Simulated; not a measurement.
# The antisite Mg_Li in LiMgVO4 (Cmcm) at charge +1, part 2 of 2

Wanted: the geometry of Mg_Li at charge +1 in LiMgVO4 (Cmcm), and the states that it brings. We take a cell of 56 host atoms with 1 Li taken out and 1 Mg put in.

Plane-wave PAW DFT, PBEsol; relaxation and single points of a defect supercell at fixed charge in a uniform background.

So far: Set-up; Geometry, PBEsol.

### Step 3. Levels and charges at this geometry

Level of this step: plane-wave PAW DFT, PBEsol; single point of a charged defect supercell on the structure relaxed with PBEsol.

The relaxed structure is kept and the sampling changed to a 2×2×2 shifted mesh. This run also reports how far each state near the gap is spread.

The sampling is now a 2×2×2 shifted mesh.

The input, qp1.point/input.yaml:

```yaml
crystal:
  checkpoint: "../qp1.relax.run"
  host: checkpoint
total_charge: 1
basis:
  ecutwfc: 420
  xc_grid: 2
hamiltonian:
  xc: pbesol
kpoints:
  mp_grid: { grid: [2, 2, 2], shift: [0.5, 0.5, 0.5] }
scf:
  occupations: { method: fermi_dirac, width: 0.01 }
  max_iter: 80
output:
  forces: true
  eigenvalues: true
  charged_corrections:
    epsilon: [3.63, 3.69, 3.6]
    static_epsilon: [12.15, 8.58, 7.38]
    defect_position: [0.543823, 0.706177, 0.293823]
  eigenstates: { localisation: true }
  populations: true
  band_densities: [{ bands: [v1, v1] }, { bands: [c1, c1] }]
  write_density: true
  write_potential: true
  volumetric_format: npy
checkpoint:
  read: "../qp1.relax.run"
  write: "../qp1.point.run"
  compress: false
  write_wavefunctions: false
  write_every: 100000
```

Run with:

```bash
> dft run input.yaml --threads 4 --pin off --max-ram 7536MiB --backend cpu --events-out ev --progress --plain --runs-dir out
```

Numbers of over 12 decimals in the logs are rounded to 6 here.

The log of the run:

```text
[...]
crystal.checkpoint: the structure is that of <dir>, a `relax` run, at its step 6: its result, under pbesol at a charge of 1 e; 56 atoms read, 0 with a starting moment; crystal.structure_sha256 for this input is
[...]
Crystal: 56 atoms, lattice volume = 599.453 Å³
Basis set: ecut = 420 eV, 11639 PW (Γ), exchange–correlation on 144×120×144 points (8 copies of the dense FFT grid, shifted against one another)
Bands: 259, of which v1, the nominal top of the filled ones, is band 203 counted from 1 (202 counted from 0)
Symmetry: 1 space group operations
[...]
k-points: 4 of 8 (time reversal used)
[...]
SCF iter   7: F=-59728.668878 eV  HF=-59728.668878 eV  |F-HF|=3.45e-9  |Δ(HF+E_count)|=   6.70e-8  Δρ=2.46e-6  dr2=3.96e-8  ethr=2.46e-11  ⟨swp⟩=6.5  Hψ=5922  notcnv=0
SCF 1 converged in 7 iterations: F = -59728.668878 eV  dr2 = 3.96e-8
[...]
SCF converged after 7 iterations
Free energy (F): -59728.668878 eV
[...]
Internal energy: -59728.668878 eV  (E = F + TS)
E sigma→0 (E₀):  -59728.668878 eV
Fermi energy:    7.041808 eV
[...]
--- Forces (eV/Å), atoms counted from 1 ---
  atom   1  Li     0.00371373    -0.00731737    -0.00495949
  atom   2  Li    -0.00108167     0.01050509     0.00126333
  [... 4 atoms left out ...]
  atom   7  Mg     0.00085774    -0.01012278    -0.00286975
  [... 10 atoms left out ...]
  atom  18  V      0.01628328    -0.01053700     0.01098365
  atom  19  V      0.01367575    -0.01114158    -0.01096895
  [... 3 atoms left out ...]
  atom  23  V     -0.00881945     0.02332446     0.00560646
  [... 1 atom left out ...]
  atom  25  O     -0.00314591     0.00371848    -0.00031653
  [... 3 atoms left out ...]
  atom  29  O      0.00919731     0.00166517     0.00071199
  [... 1 atom left out ...]
  atom  31  O     -0.01564514    -0.00795482     0.00283265
  [... 19 atoms left out ...]
  atom  51  O     -0.00583965    -0.00219109    -0.00423736
  atom  52  O      0.00866194    -0.01158756    -0.00583735
  [... 2 atoms left out ...]
  atom  55  O     -0.00146630     0.00100493     0.00312158
  [... 1 atom left out ...]
  max |Σ_I F_I| component: 1.91e-5 eV/Å
[...]
F Makov-Payne    = n/a  (the rows are of the electrons' constant alone; dft place-levels tells what screens the charge)
[...]
--- Band table (eV) ---
[...]
[... further k-points left out ...]
--- Löwdin populations: 56 sites ---
  site symbol       q [e]
     0     Li      2.2871
     1     Li      2.2870
  [... 4 atoms left out ...]
     6     Mg      8.4058
  [... 10 atoms left out ...]
    17      V     11.6831
    18      V     11.6831
  [... 3 atoms left out ...]
    22      V     11.6846
  [... 1 atom left out ...]
    24      O      6.8544
  [... 3 atoms left out ...]
    28      O      6.9012
  [... 1 atom left out ...]
    30      O      6.9538
  [... 19 atoms left out ...]
    50      O      6.9023
    51      O      6.9551
  [... 2 atoms left out ...]
    54      O      6.8542
  [... 1 atom left out ...]
  spilling = 0.005398 (of n_electrons = 406.000000)
--- Band densities, each state counted as filled ---
  window                                       electrons  max residual (eV)  cut levels
  bands: [v1, v1]                               2.000000             1.0e-9           0
  bands: [c1, c1]                               2.000000             3.7e-5           0
```

It took 50 s on 4 threads of Arm Neoverse V1, shared host; peak memory 3 GiB.

Under PBEsol at a 2×2×2 shifted mesh the largest force component on this structure is 0.03 eV/Å.

From eigenstates.tsv, first k-point; energies on the run's zero. The participation number counts the atoms that a state is spread over, of 56; bands count from 0.

| spin | band | energy (eV) | occupation | participation | largest share on | share |
| --- | --- | --- | --- | --- | --- | --- |
| both | 197 | 4.936 | 2.00 | 22.3 | O53 | 0.10 |
| both | 198 | 4.973 | 2.00 | 23.5 | O27 | 0.10 |
| both | 199 | 5.109 | 2.00 | 21.6 | O54 | 0.09 |
| both | 200 | 5.154 | 2.00 | 25.6 | O30 | 0.06 |
| both | 201 | 5.307 | 2.00 | 28.2 | O56 | 0.07 |
| both | 202 | 5.381 | 2.00 | 20.3 | O26 | 0.10 |
| both | 203 | 8.710 | 0.00 | 2.9 | V23 | 0.58 |
| both | 204 | 8.954 | 0.00 | 6.0 | V19 | 0.28 |
| both | 205 | 9.008 | 0.00 | 6.4 | V23 | 0.34 |
| both | 206 | 9.057 | 0.00 | 5.5 | V18 | 0.31 |
| both | 207 | 9.094 | 0.00 | 6.7 | V19 | 0.28 |

Under PBEsol at the first k-point of a 2×2×2 shifted mesh, the highest filled state is spread over 20 of 56 atoms, and the lowest empty one, 3.33 eV above it, is spread over 3 of 56 atoms.

Löwdin populations of the atoms near the centre, and their excess over far atoms of the same element, which can also hold differences between inequivalent host sites (the log counts sites from 0):

| atom | distance from the centre (Å) | electrons | excess |
| --- | --- | --- | --- |
| Mg7 | 0.09 | 8.406 | 0.005 |
| O55 | 1.97 | 6.854 | 0.027 |
| O25 | 1.98 | 6.854 | 0.027 |
| O31 | 2.01 | 6.954 | 0.127 |
| O52 | 2.02 | 6.955 | 0.128 |
| V23 | 2.65 | 11.685 | 0.001 |
| O29 | 3.02 | 6.901 | 0.074 |
| O51 | 3.02 | 6.902 | 0.075 |

Smooth density of the highest filled band in the ac plane at fractional y = 0.706, through the centre, with atoms of Mg and Li and O within 0.45 Å of it.

Values in units of 1e-2 Å⁻³, 13 rows by 16 columns, each cell a mean:
```
0.3 0.2 0.0 0.5 2.1 1.2 0.1 0.1 0.7 0.6 0.1 0.2 0.7 0.6 0.1 0.1
0.0 0.0 0.0 0.1 1.1 2.7 0.5 0.0 0.0 0.1 0.0 0.0 0.2 0.7 0.2 0.0
0.0 0.0 0.0 0.0 0.0 0.1 0.1 0.0 0.0 0.0 0.0 0.0 0.0 0.0 0.0 0.0
0.0 0.0 0.0 0.0 0.0 0.0 0.0 0.0 0.0 0.0 0.0 0.0 0.0 0.0 0.0 0.0
0.0 0.0 0.0 0.0 0.0 0.0 0.0 0.0 0.0 0.0 0.1 0.1 0.0 0.0 0.1 0.1
0.1 0.0 0.0 0.0 0.0 0.0 0.1 0.2 0.3 0.1 0.0 0.1 0.0 0.0 0.4 0.8
2.0 0.2 0.0 0.1 0.1 0.0 0.0 0.1 1.2 0.8 0.1 0.2 0.4 0.2 0.2 1.7
0.8 0.6 0.1 0.0 0.3 0.4 0.0 0.0 0.0 0.2 0.1 0.1 0.9 1.3 0.2 0.1
0.0 0.1 0.1 0.0 0.0 0.1 0.0 0.0 0.0 0.0 0.0 0.0 0.1 0.3 0.2 0.0
0.0 0.0 0.0 0.0 0.0 0.0 0.0 0.0 0.0 0.0 0.0 0.0 0.0 0.0 0.0 0.0
0.0 0.0 0.1 0.1 0.1 0.0 0.1 0.0 0.0 0.0 0.0 0.0 0.0 0.0 0.0 0.0
0.0 0.0 0.0 0.1 0.1 0.0 0.1 0.4 0.2 0.0 0.0 0.0 0.0 0.0 0.0 0.1
0.7 0.1 0.1 0.2 0.2 0.0 0.0 0.8 1.4 0.2 0.0 0.1 0.1 0.0 0.1 0.4
```
Columns run along a (10.6 Å), rows up along c (10.2 Å). Atoms in or near the plane, at fractional coordinates: Mg at (0.54, 0.29), Li at (0.54, 0.80), Mg at (0.25, 0.25), Mg at (0.25, 0.75), O at (0.99, 0.49), O at (0.99, 0.99), O at (0.51, 0.01), O at (0.51, 0.50).

Smooth density of the lowest empty band in the ac plane at fractional y = 0.706, through the centre, with atoms of Mg and Li and O within 0.45 Å of it.

Ten steps, logarithmic in the rise over the least value, from '_' (0.00 × 1e-2 Å⁻³) to '@' (8.63 × 1e-2 Å⁻³), each cell a mean:
```
--..________________________..::::______________________..--
::::..__________________________..________________________..
......______________________________________________________
____________________________________________________________
____________________________________________________________
____________________________________________________________
____________________......__________________________________
____________________..::--::..____....______________________
______________________..==++==..__::::....__________________
________________________::**##**::::----::..________________
____________________..::--==%%@@##::++==--::..______________
____________________..--==**##@@@@++++**++--::..____________
____________________..::==**%%@@%%==--****++::______________
______________________::--==**####++::--++++--__::--..______
______________________..::--==++++--::==--::::..==**++--..__
________________________....::----::..--==::____--**##**==::
..________________________....--==::..__::::..__..==****++--
::..________________________....----::::..________..--++++==
::..________________________....::::------..________..::----
....__________________________..::::--------..________....::
....____________________________....::----::::..________....
....________________________....____....::::....________....
::....______________________..--::______....______________..
......______________________..::::..____________________..::
```
Columns run along a (10.6 Å), rows up along c (10.2 Å). Atoms in or near the plane, at fractional coordinates: Mg at (0.54, 0.29), Li at (0.54, 0.80), Mg at (0.25, 0.25), Mg at (0.25, 0.75), O at (0.99, 0.49), O at (0.99, 0.99), O at (0.51, 0.01), O at (0.51, 0.50).

Electrostatic potential energy in the ac plane at fractional y = 0.706, through the centre, with atoms of Mg and Li and O within 0.45 Å of it. With pseudopotentials it is smooth inside the atoms' cores, unlike the true potential.

Ten even steps from '_' (-35 eV) to '@' (12 eV), each cell a mean:
```
::--##@@@@@@@@@@@@@@@@@@@@@@%%++....**%%@@@@@@@@@@@@@@@@@@**
%%**##@@@@@@@@@@@@%%@@@@@@@@@@@@%%**##%%%%@@@@@@@@@@@@@@@@@@
@@@@@@%%%%%%%%@@@@####%%@@%%####%%@@@@%%%%%%@@@@%%%%@@@@@@@@
@@@@@@@@%%**++**%%%%##%%@@%%++--==##@@@@@@%%@@@@@@@@%%@@@@@@
@@@@@@@@%%++....==##%%@@@@@@##--..--##@@@@@@@@@@@@@@@@@@@@@@
@@@@@@@@@@##--____--##@@@@@@@@**----++%%@@@@@@@@@@@@@@%%%%%%
##%%@@@@@@@@##--____++%%@@@@@@@@%%****%%@@@@@@@@@@@@@@@@%%##
##%%@@@@@@@@@@%%**==++##@@@@@@@@@@@@%%@@@@@@@@@@@@@@@@@@@@%%
%%%%@@@@@@@@@@@@%%%%%%%%%%@@@@@@@@@@@@@@@@@@@@@@@@@@@@@@@@@@
@@@@@@@@@@@@@@@@@@@@@@@@@@####%%@@@@@@@@@@@@@@@@@@@@@@@@@@@@
##@@@@@@@@@@@@@@@@@@@@@@@@**::::**@@@@@@@@@@@@@@@@@@@@@@**==
::**@@@@@@@@@@@@@@@@@@@@@@%%::____++%%@@@@@@@@@@@@@@@@@@**::
::--##@@@@@@@@@@@@@@@@@@@@@@##--__..##%%%%@@@@@@@@@@@@@@@@**
##**##@@@@@@@@@@@@%%@@@@%%%%%%%%**++##%%%%%%@@@@@@@@@@@@@@@@
@@@@@@@@%%%%%%@@%%####%%%%**++++##%%%%%%%%%%@@@@%%%%@@@@@@@@
@@@@@@@@%%**++##%%%%##%%%%**..__::**%%@@@@%%@@@@@@%%%%@@@@@@
@@@@@@@@%%++....==##%%@@%%##::____..**%%@@@@@@@@@@@@@@%%@@@@
@@@@@@@@@@##::____==##@@@@%%##::____::##%%@@@@@@@@@@@@%%%%%%
##%%@@@@@@%%**::__..++%%@@@@%%##==..::**%%@@@@@@@@@@@@@@%%##
##%%@@@@@@@@@@##++==++##@@@@@@@@%%##**##%%@@@@@@@@@@@@@@@@%%
%%%%@@@@@@@@@@@@%%%%##%%%%@@@@@@@@@@%%%%%%@@@@@@@@@@@@@@@@@@
@@@@@@@@@@@@@@@@@@@@@@@@@@##++##@@@@@@@@@@@@@@@@@@@@@@@@@@@@
##@@@@@@@@@@@@@@@@@@@@@@@@**....==%%@@@@@@@@@@@@@@@@@@@@**==
::**@@@@@@@@@@@@@@@@@@@@@@@@==____--%%@@@@@@@@@@@@@@@@@@**::
```
Columns run along a (10.6 Å; values clipped at the 3rd and 97th percentile), rows up along c (10.2 Å). Atoms in or near the plane, at fractional coordinates: Mg at (0.54, 0.29), Li at (0.54, 0.80), Mg at (0.25, 0.25), Mg at (0.25, 0.75), O at (0.99, 0.49), O at (0.99, 0.99), O at (0.51, 0.01), O at (0.51, 0.50).

From the caveats of place-levels on the PBEsol run of this state at a 2×2×2 shifted mesh, each cut to its opening words:

- charge +1: it parts from the run at its places by a charge that spreads by about 2.1 Å along one vector (1.3 Å or more is wide), by its potential at epsilon [3.63, 3.69, [...]
- charge +1: its displacements don't fall off away from the defect: farther atoms stand 0.037 Å off the host's places

### Step 4. Results

```yaml
charge: +1
total_moment: none, the run has no spin polarisation
energy_gained_in_the_first_finished_relaxation_of_this_state_as_set_up: 1.42 eV, from the randomly displaced start
largest_displacement_from_the_ideal_sites: 0.08 Å
neighbours_of_mg7: O 1.94, O 1.94, O 2.08, O 2.08, V 2.74, O 2.94, O 2.95 Å
move_of_mg7_off_its_site: 0.08 Å
highest_filled_state_at_the_first_k_point: spread over 20 of 56 atoms
lowest_empty_state_at_the_first_k_point: 3.33 eV above it, spread over 3 of 56 atoms
```

In words: At charge +1 the cell relaxes by 1.42 eV from its start (a figure that depends in part on that start) in its first finished relaxation; after the last one (PBEsol) atoms stand up to 0.08 Å from the ideal sites; at the first k-point the highest filled state is spread over 20 of 56 atoms and the lowest empty one lies 3.33 eV above it. place-levels (PBEsol) holds charge +1 at 0 μB, and puts (+1/0) at 3.03 eV above the valence top, with a gap of 3.41 eV. The energy fell by 1.422 eV from the randomly displaced start; against the sites as typed, Mg7 ends farthest off, by 0.08 Å, once the mean shift is taken out. Against a neutral run at the same places, place-levels reads the difference in charge as wide (2.11 Å where it is widest against the cell, wide from 1.30 Å); the carrier so read can be that of either run. What this leaves open: the images are only 8.4 Å apart; PBEsol makes the gap too small and tends to spread out bound carriers.

[Logs are printed without paths, hosts, clocks, repeated set-up lines and the standing remarks that a program may print on its own settings, such as how far it seeks lower states.]

[Hosts, paths, dates, database ids (printed as entryN), source tags and the programs' standing remarks are cut or masked in the printed files.]

[A defect's name tells the site on which it was built; relaxed atoms can leave that site.]

[For some hosts the program warned that the k-mesh of the response run may be too coarse for force constants and the static dielectric constant; such warnings are not shown here.]
